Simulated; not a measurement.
# N_F (−2) in a 64-atom cell of LiNbF6 (R-3)

Aim: the structure, spin and electronic states of N_F in LiNbF6 (R-3) with charge −2. The model is a cell of 64 host atoms with 1 F taken out and 1 N put in.

Calculated with an electronic-structure code; plane-wave PAW DFT, PBEsol; relaxation and single points of a defect supercell at fixed charge in a uniform background.

## 1. The starting structure

The cell holds 64 atoms: 8 Li, 8 Nb, 47 F and 1 N. Its edges and angles: a = 11.121 Å, b = 11.121 Å, c = 11.121 Å, α = 60.0°, β = 60.0°, γ = 60.0°. It derives from LiNbF6 (space group R-3). Nearest the centre at fractional (0.379, 0.620, 0.622): N30 at 0.00 Å, Nb58 at 1.90 Å, Li25 at 2.03 Å, F55 at 2.69 Å, F48 at 2.69 Å, F12 at 2.69 Å, F21 at 2.69 Å, F31 at 2.87 Å. The cell carries charge −2.

The host's dielectric constants go in as inputs: 2.11 for the electrons alone, 6.37 with the ions, from a response run on this crystal (DFPT, PBEsol) at that run's own cell.

The cell's shortest repeat is 11.1 Å.

Spin is on, and the cell's moment is fixed at 2 μB.

## 2. Relaxing the atoms, PBEsol

Each atom starts 0.05 Å or so off its site in a random direction: a symmetric start keeps its symmetry, and would miss off-centre moves and Jahn–Teller distortions. Forces are taken at one point at (¼, ¼, ¼). The cell holds 2 electrons more than the neutral one, with a uniform background that keeps it neutral on the whole. The moment is locked at 2 μB to get this spin state; other moments, where tried, are runs of their own.

qm2_M2.relax/input.yaml

```yaml
crystal:
  lattice:
    - [5.55828316, 3.20907631, 9.08242326]
    - [-5.55828316, 3.20907631, 9.08242326]
    - [0.0, -6.41815253, 9.08242329]
  atoms:
    - { symbol: Li, position: [0.25, 0.25, 0.25] }
    - { symbol: Nb, position: [0.0, 0.0, 0.0] }
    - { symbol: F, position: [0.12096965, 0.38015616, 0.3779707] }
    - { symbol: F, position: [0.38015616, 0.3779707, 0.12096965] }
    - { symbol: F, position: [0.3779707, 0.12096965, 0.38015616] }
    - { symbol: F, position: [0.37903035, 0.11984384, 0.1220293] }
    - { symbol: F, position: [0.11984384, 0.1220293, 0.37903035] }
    - { symbol: F, position: [0.1220293, 0.37903035, 0.11984384] }
    - { symbol: Li, position: [0.25, 0.25, 0.75] }
    - { symbol: Nb, position: [0.0, 0.0, 0.5] }
    - { symbol: F, position: [0.12096965, 0.38015616, 0.8779707] }
    - { symbol: F, position: [0.38015616, 0.3779707, 0.62096965] }
    - { symbol: F, position: [0.3779707, 0.12096965, 0.88015616] }
    - { symbol: F, position: [0.37903035, 0.11984384, 0.6220293] }
    - { symbol: F, position: [0.11984384, 0.1220293, 0.87903035] }
    - { symbol: F, position: [0.1220293, 0.37903035, 0.61984384] }
    - { symbol: Li, position: [0.25, 0.75, 0.25] }
    - { symbol: Nb, position: [0.0, 0.5, 0.0] }
    - { symbol: F, position: [0.12096965, 0.88015616, 0.3779707] }
    - { symbol: F, position: [0.38015616, 0.8779707, 0.12096965] }
    - { symbol: F, position: [0.3779707, 0.62096965, 0.38015616] }
    - { symbol: F, position: [0.37903035, 0.61984384, 0.1220293] }
    - { symbol: F, position: [0.11984384, 0.6220293, 0.37903035] }
    - { symbol: F, position: [0.1220293, 0.87903035, 0.11984384] }
    - { symbol: Li, position: [0.25, 0.75, 0.75] }
    - { symbol: Nb, position: [0.0, 0.5, 0.5] }
    - { symbol: F, position: [0.12096965, 0.88015616, 0.8779707] }
    - { symbol: F, position: [0.38015616, 0.8779707, 0.62096965] }
    - { symbol: F, position: [0.3779707, 0.62096965, 0.88015616] }
    - { symbol: "N", position: [0.37903035, 0.61984384, 0.6220293] }
    - { symbol: F, position: [0.11984384, 0.6220293, 0.87903035] }
    - { symbol: F, position: [0.1220293, 0.87903035, 0.61984384] }
    - { symbol: Li, position: [0.75, 0.25, 0.25] }
    - { symbol: Nb, position: [0.5, 0.0, 0.0] }
    - { symbol: F, position: [0.62096965, 0.38015616, 0.3779707] }
    - { symbol: F, position: [0.88015616, 0.3779707, 0.12096965] }
    - { symbol: F, position: [0.8779707, 0.12096965, 0.38015616] }
    - { symbol: F, position: [0.87903035, 0.11984384, 0.1220293] }
    - { symbol: F, position: [0.61984384, 0.1220293, 0.37903035] }
    - { symbol: F, position: [0.6220293, 0.37903035, 0.11984384] }
    - { symbol: Li, position: [0.75, 0.25, 0.75] }
    - { symbol: Nb, position: [0.5, 0.0, 0.5] }
    - { symbol: F, position: [0.62096965, 0.38015616, 0.8779707] }
    - { symbol: F, position: [0.88015616, 0.3779707, 0.62096965] }
    - { symbol: F, position: [0.8779707, 0.12096965, 0.88015616] }
    - { symbol: F, position: [0.87903035, 0.11984384, 0.6220293] }
    - { symbol: F, position: [0.61984384, 0.1220293, 0.87903035] }
    - { symbol: F, position: [0.6220293, 0.37903035, 0.61984384] }
    - { symbol: Li, position: [0.75, 0.75, 0.25] }
    - { symbol: Nb, position: [0.5, 0.5, 0.0] }
    - { symbol: F, position: [0.62096965, 0.88015616, 0.3779707] }
    - { symbol: F, position: [0.88015616, 0.8779707, 0.12096965] }
    - { symbol: F, position: [0.8779707, 0.62096965, 0.38015616] }
    - { symbol: F, position: [0.87903035, 0.61984384, 0.1220293] }
    - { symbol: F, position: [0.61984384, 0.6220293, 0.37903035] }
    - { symbol: F, position: [0.6220293, 0.87903035, 0.11984384] }
    - { symbol: Li, position: [0.75, 0.75, 0.75] }
    - { symbol: Nb, position: [0.5, 0.5, 0.5] }
    - { symbol: F, position: [0.62096965, 0.88015616, 0.8779707] }
    - { symbol: F, position: [0.88015616, 0.8779707, 0.62096965] }
    - { symbol: F, position: [0.8779707, 0.62096965, 0.88015616] }
    - { symbol: F, position: [0.87903035, 0.61984384, 0.6220293] }
    - { symbol: F, position: [0.61984384, 0.6220293, 0.87903035] }
    - { symbol: F, position: [0.6220293, 0.87903035, 0.61984384] }
  host:
    repeats: [2, 2, 2]
    atoms:
      - { symbol: Li, position: [0.5, 0.5, 0.5] }
      - { symbol: Nb, position: [0.0, 0.0, 0.0] }
      # ... 6 more atoms of the perfect host
total_charge: -2
basis:
  ecutwfc: 420
  xc_grid: 2
hamiltonian:
  xc: pbesol
kpoints:
  mp_grid: { grid: [1, 1, 1], shift: [0.25, 0.25, 0.25] }
magnetization:
  spin_polarized: true
  initial_magnetization: 2
  spin_locking: { lock_magnetization: hard }
scf:
  occupations: { method: fixed }
  max_iter: 80
output:
  forces: true
  charged_corrections:
    epsilon: 2.11
    static_epsilon: 6.37
    defect_position: [0.37903, 0.619844, 0.622029]
relax:
  f_tol: 0.02
  max_steps: 80
  random_displacement: { amplitude: 0.05, seed: 128 }
checkpoint:
  write: "../qm2_M2.relax.run"
  compress: false
  write_wavefunctions: true
  write_every: 100000
```

The run is started by

```sh
$ dft run input.yaml --threads 4 --pin off --max-ram 7536MiB --backend cpu --events-out ev --progress --plain --runs-dir out
```

Numbers of over 12 decimals in the logs are rounded to 6 here.

Log:

```text
[... repeated set-up lines and file paths are left out, and long positions are rounded to six places ...]
Engine: dft, aarch64-unknown-linux-gnu
Pseudopotentials: kind: paw
Pseudopotential: Li, paw, valence charge 3, recommended cutoff 420 eV (normal), Li.paw
Pseudopotential: Nb, paw, valence charge 13, recommended cutoff 420 eV (normal), Nb.paw
Pseudopotential: F, paw, valence charge 7, recommended cutoff 420 eV (normal), F.paw
Pseudopotential: N, paw, valence charge 5, recommended cutoff 420 eV (normal), N.paw
Functional definition: PBEsol
  exchange = pbesol_x
  correlation = pbesol_c
Crystal: 64 atoms, lattice volume = 972.017 Å³
Basis set: ecut = 420 eV, 18907 PW (Γ), exchange–correlation on 150×150×150 points (8 copies of the dense FFT grid, shifted against one another)
Bands: 297, of which v1, the nominal top of the filled ones, is band 232 counted from 1 (231 counted from 0)
Symmetry: 1 space group operations
k-points: 1
Non-local potential: Li, projectors of the file, l = 0: 3, l = 1: 2, l = 2: 1
Non-local potential: Nb, projectors of the file, l = 0: 3, l = 1: 2, l = 2: 2, l = 3: 1
Non-local potential: F, projectors of the file, l = 0: 2, l = 1: 2, l = 2: 1
Non-local potential: N, projectors of the file, l = 0: 2, l = 1: 2, l = 2: 1
PAW form: soft (Blöchl's): semilocal exchange-correlation on the pseudo side does not see the compensation charge
PAW frozen core: Nb, regenerated for the run's functional, and the local potential with it (the file was generated under x = pbe(κ = 0.804, μ = 0.219515), c = pbe(β = 0.066725))
PAW frozen core: F, regenerated for the run's functional, and the local potential with it (the file was generated under x = pbe(κ = 0.804, μ = 0.219515), c = pbe(β = 0.066725))
PAW frozen core: N, regenerated for the run's functional, and the local potential with it (the file was generated under x = pbe(κ = 0.804, μ = 0.219515), c = pbe(β = 0.066725))
PAW one-centre angular grid: Li, 110 points (default); XC on 64 Gauss nodes
PAW one-centre angular grid: Nb, 590 points (default); XC on 64 Gauss nodes
PAW one-centre angular grid: F, 110 points (default); XC on 64 Gauss nodes
PAW one-centre angular grid: N, 110 points (default); XC on 64 Gauss nodes
Initial density: superposition of atomic densities (chi_scale 0.1, normalization cell, long waves kept (reshape's long-wave potential 0.29 eV rms))
Starting moments: Σ|m| = 2 μB on 64 of 64 sites
Initial wavefunctions: pseudopotential atomic-orbital guess
Functional: x = pbesol(κ = 0.804, μ = 0.123457), c = pbesol(β = 0.046)
SCF iter   1: F=—  HF=-75653.200410 eV  |F-HF|=—  |Δ(HF+E_count)|=         —  Δρ=3.95e-2 (↑3.93e-2 ↓3.95e-2)  dr2=9.27e1  dr2_m=8.44e-1  M=2.000 μB ∫|m|=2.145 μB  β_m=0.30  ethr=3.10e-3  ⟨swp⟩=5.0  Hψ=1754  notcnv=0  defer=118
[...]
SCF iter   8: F=—  HF=-75640.650141 eV  |F-HF|=—  |Δ(HF+E_count)|=   2.74e-2  Δρ=1.05e-2 (↑1.05e-2 ↓1.73e-3)  dr2=2.95e0  dr2_m=2.32e-1  M=2.000 μB ∫|m|=2.249 μB  β_m=0.46  ethr=6.37e-4  ⟨swp⟩=2.5  Hψ=1022  notcnv=0  defer=122
SCF iter   9: F=—  HF=-75640.743109 eV  |F-HF|=—  |Δ(HF+E_count)|=   9.30e-2  Δρ=1.14e-2 (↑1.14e-2 ↓1.22e-3)  dr2=3.17e0  dr2_m=2.84e-1  M=2.000 μB ∫|m|=2.269 μB  β_m=0.42  ethr=6.35e-4  ⟨swp⟩=2.0  Hψ=945  notcnv=0  defer=115
SCF iter  10: F=—  HF=-75640.635549 eV  |F-HF|=—  |Δ(HF+E_count)|=   1.08e-1  Δρ=9.43e-3 (↑9.43e-3 ↓9.21e-4)  dr2=2.22e0  dr2_m=1.94e-1  M=2.000 μB ∫|m|=2.277 μB  β_m=0.52  ethr=6.35e-4  ⟨swp⟩=1.5  Hψ=489  notcnv=0  defer=114
[...]
SCF iter  71: F=-75640.545840 eV  HF=-75640.580723 eV  |F-HF|=3.49e-2  |Δ(HF+E_count)|=   6.64e-3  Δρ=1.32e-3 (↑1.32e-3 ↓8.88e-5)  dr2=4.12e-2  dr2_m=3.87e-3  M=2.000 μB ∫|m|=2.170 μB  β_m=0.16  ethr=2.80e-8  ⟨swp⟩=3.5  Hψ=1202  notcnv=0  defer=114  recentre
SCF iter  72: F=-75640.579793 eV  HF=-75640.580097 eV  |F-HF|=3.04e-4  |Δ(HF+E_count)|=   6.26e-4  Δρ=1.33e-4 (↑1.33e-4 ↓9.29e-5)  dr2=4.29e-4  dr2_m=6.38e-5  M=2.000 μB ∫|m|=2.165 μB  β_m=0.31  ethr=2.80e-8  ⟨swp⟩=2.5  Hψ=1016  notcnv=0  defer=112
SCF iter  73: F=-75640.578574 eV  HF=-75640.580182 eV  |F-HF|=1.61e-3  |Δ(HF+E_count)|=   8.49e-5  Δρ=2.83e-4 (↑2.83e-4 ↓9.79e-5)  dr2=1.95e-3  dr2_m=2.05e-4  M=2.000 μB ∫|m|=2.165 μB  β_m=0.40  ethr=2.80e-8  ⟨swp⟩=2.5  Hψ=1159  notcnv=0  defer=114  recentre
SCF iter  74: F=-75640.354945 eV  HF=-75640.581396 eV  |F-HF|=2.26e-1  |Δ(HF+E_count)|=   1.21e-3  Δρ=3.33e-3 (↑3.33e-3 ↓9.02e-5)  dr2=2.67e-1  dr2_m=2.47e-2  M=2.000 μB ∫|m|=2.192 μB  β_m=0.41  ethr=2.80e-8  ⟨swp⟩=2.0  Hψ=941  notcnv=0  defer=115  recentre
SCF iter  75: F=-75640.574565 eV  HF=-75640.580211 eV  |F-HF|=5.65e-3  |Δ(HF+E_count)|=   1.19e-3  Δρ=5.42e-4 (↑5.42e-4 ↓8.86e-5)  dr2=6.76e-3  dr2_m=6.73e-4  M=2.000 μB ∫|m|=2.166 μB  β_m=0.03  ethr=2.80e-8  ⟨swp⟩=2.0  Hψ=941  notcnv=0  defer=113  recentre
SCF iter  76: F=-75640.579842 eV  HF=-75640.580115 eV  |F-HF|=2.73e-4  |Δ(HF+E_count)|=   9.60e-5  Δρ=1.23e-4 (↑1.23e-4 ↓9.26e-5)  dr2=3.86e-4  dr2_m=5.74e-5  M=2.000 μB ∫|m|=2.165 μB  β_m=0.21  ethr=2.80e-8  ⟨swp⟩=3.0  Hψ=1090  notcnv=0  defer=112
SCF iter  77: F=-75640.579469 eV  HF=-75640.580164 eV  |F-HF|=6.95e-4  |Δ(HF+E_count)|=   4.93e-5  Δρ=1.89e-4 (↑1.89e-4 ↓9.00e-5)  dr2=8.76e-4  dr2_m=1.02e-4  M=2.000 μB ∫|m|=2.166 μB  β_m=0.61  ethr=2.80e-8  ⟨swp⟩=3.0  Hψ=943  notcnv=0  defer=113
SCF iter  78: F=-75640.578533 eV  HF=-75640.580240 eV  |F-HF|=1.71e-3  |Δ(HF+E_count)|=   7.57e-5  Δρ=2.90e-4 (↑2.90e-4 ↓8.92e-5)  dr2=2.05e-3  dr2_m=2.08e-4  M=2.000 μB ∫|m|=2.167 μB  β_m=0.61  ethr=2.80e-8  ⟨swp⟩=1.0  Hψ=1545  notcnv=0  recentre
SCF iter  79: F=-75640.574239 eV  HF=-75640.580262 eV  |F-HF|=6.02e-3  |Δ(HF+E_count)|=   2.21e-5  Δρ=5.40e-4 (↑5.40e-4 ↓8.93e-5)  dr2=7.11e-3  dr2_m=6.68e-4  M=2.000 μB ∫|m|=2.166 μB  β_m=0.46  ethr=2.80e-8  ⟨swp⟩=1.0  Hψ=1230  notcnv=0  recentre
SCF iter  80: F=-75640.181627 eV  HF=-75640.581420 eV  |F-HF|=4.00e-1  |Δ(HF+E_count)|=   1.16e-3  Δρ=4.57e-3 (↑4.57e-3 ↓9.49e-5)  dr2=4.74e-1  dr2_m=4.65e-2  M=2.000 μB ∫|m|=2.179 μB  β_m=0.31  ethr=2.80e-8  ⟨swp⟩=1.0  Hψ=1557  notcnv=0
Error: did not converge after 80 iterations: dr2 = 4.74e-1 (threshold 1.00e-5), under the density mixer `msr1`, which `scf.mixing.algorithm: auto` chose by the deck's other keys (a typed `msr1` with `scf.mixing.negative_modes: turned` turns such directions [...]
```

Elapsed: 2.5 min, on 4 threads of Arm Neoverse V2, shared host; peak memory 2.6 GiB.

Residual by cycle:

cycle, log10 residual and a bar from the least value:
```
        1        2.0 ##############################
        8        0.5 #####################
       15        0.1 ###################
       23        0.0 ###################
       30       -1.5 ##########
       37       -1.4 ###########
       44       -2.2 ######
       51       -3.0 #
       58       -2.6 ###
       66       -3.2 
       73       -2.7 ###
       80       -0.3 #################
```

The run stopped without converging, so none of its numbers is a property of the system.

After 80 cycles the residual stands at 0.47, against 0.014 at cycle 41 and a least value of 1.3e-4. The cap of 80 cycles in the input ended the loop.

The program's message: “Error: did not converge after 80 iterations: dr2 = 4.74e-1 (threshold 1.00e-5), under the density mixer `msr1`, which `scf.mixing.algorithm: auto` chose by the deck's other keys (a typed `msr1` with ` …”

(Continued in part 2 of 3.)

[Logs are printed without paths, hosts, clocks, repeated set-up lines and the standing remarks that a program may print on its own settings, such as how far it seeks lower states.]

[Hosts, paths, dates, database ids (printed as entryN), source tags and the programs' standing remarks are cut or masked in the printed files.]

[A defect's name tells the site on which it was built; relaxed atoms can leave that site.]

[For some hosts the program warned that the k-mesh of the response run may be too coarse for force constants and the static dielectric constant; such warnings are not shown here.]
